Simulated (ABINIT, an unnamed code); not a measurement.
Computed results, one entry a study.

**Tm (P6_3/mmc): from the cell to the phonon bands**

It takes space group P6_3/mmc (No. 194, hexagonal). The conventional cell has a = 3.543 Å, b = 3.543 Å, c = 5.532 Å, α = 90.00°, β = 90.00°, γ = 120.00°. Tm has 12 Tm at 3.44 to 3.54 Å nearest.

| Item | Value |
| --- | --- |
| method | DFT PBE, scalar-relativistic, plane waves, PseudoDojo norm-conserving, 4f in core pseudopotentials |
| program | ABINIT 10.8.3 |
| settings of one run | cutoff 21 Ha, 9×9×6 k-mesh, nonlocal form Legendre, Gaussian occupations, smearing width 0.01 Ha, tolvrs 1.00e-10, 3×3×2 q-mesh |
| notes | The files freeze the 4f shell of Tm into the core, so its moment is left out. The program’s warnings: ASR/=0 not allowed with q/=0 => ASR reset to 0 locally 
. The base run prints -2.7 GPa, mostly the error of a finite basis; the relaxation, with a smoothed and higher cutoff, had brought the cell to rest. An error of this size shows a cutoff that is short for these files. These are harmonic frequencies at zero temperature: anharmonic shifts and linewidths and thermal expansion are left out. Spin-orbit coupling is left out, which can matter for the heavy elements here. In a metal the frequencies hang on the k mesh and the smearing, most of all near Kohn anomalies. The 4f electrons are frozen in the core as for a trivalent ion, so their moments and any magnetic order are left out. Electron-phonon sums were run after this but are left out, since no second program bore their λ out within 30 %; a λ that a log prints is not taken as a result. |
| space group after relaxation | P6_3/mmc |
| volume per atom | 30.1 Å³ |
| highest optical zone-centre mode (no LO-TO term) | 116.0 cm⁻¹ |
| lowest optical zone-centre mode | 68.2 cm⁻¹ |
| q mesh | 3×3×2 |
| lowest mode on the q mesh (acoustic ones at the zone centre apart) | 49.5 cm⁻¹ |
| zero-point energy per atom | 14.8 meV |
| heat capacity at 300 K | 24.6 J/(mol atoms K) |
| vibrational entropy at 300 K | 50.1 J/(mol atoms K) |
| imaginary modes on the q mesh | none |

Tm (P6_3/mmc) is dynamically stable on the 3×3×2 mesh; its spectrum reaches 116 cm⁻¹. At the PBE level the optical modes of Tm (P6_3/mmc) at the zone centre run from 68 to 116 cm⁻¹.

Wall times in the study that this comes from, which may hold more runs than are used here (ABINIT, PBE, Tm, 2 atoms), on shared hosts:

| run | k-mesh | cutoff | q-mesh | hardware | wall time |
| --- | --- | --- | --- | --- | --- |
| single point | 6×6×4 | 21 Ha | – | 8 MPI ranks of AMD EPYC 9B45 (Zen 5) | 3.4 s |
| relax cell and atoms | 9×9×6 | 27 Ha | – | 8 MPI ranks of AMD EPYC 9B45 (Zen 5) | 30 s |
| single point | 9×9×6 | 21 Ha | – | 8 MPI ranks of AMD EPYC 9B45 (Zen 5) | 5.7 s |
| zone-centre linear response | 9×9×6 | 21 Ha | – | 8 MPI ranks of AMD EPYC 9B45 (Zen 5) | 18 s |
| phonons by linear response | 9×9×6 | 21 Ha | 3×3×2 | 8 MPI ranks of AMD EPYC 9B45 (Zen 5) | 6 min |
| phonon dispersion | 9×9×6 | 21 Ha | 3×3×2 | 1 thread of AMD EPYC 9B45 (Zen 5) | 0.73 s |
| phonon density of states | 9×9×6 | 21 Ha | 3×3×2 | 1 thread of AMD EPYC 9B45 (Zen 5) | 0.59 s |

Each time is that of one step. Some steps read the files of earlier runs, which need not all be listed here.

[Hosts, paths, dates, database ids (printed as entryN), source tags and the programs' standing remarks are cut or masked in the printed files.]
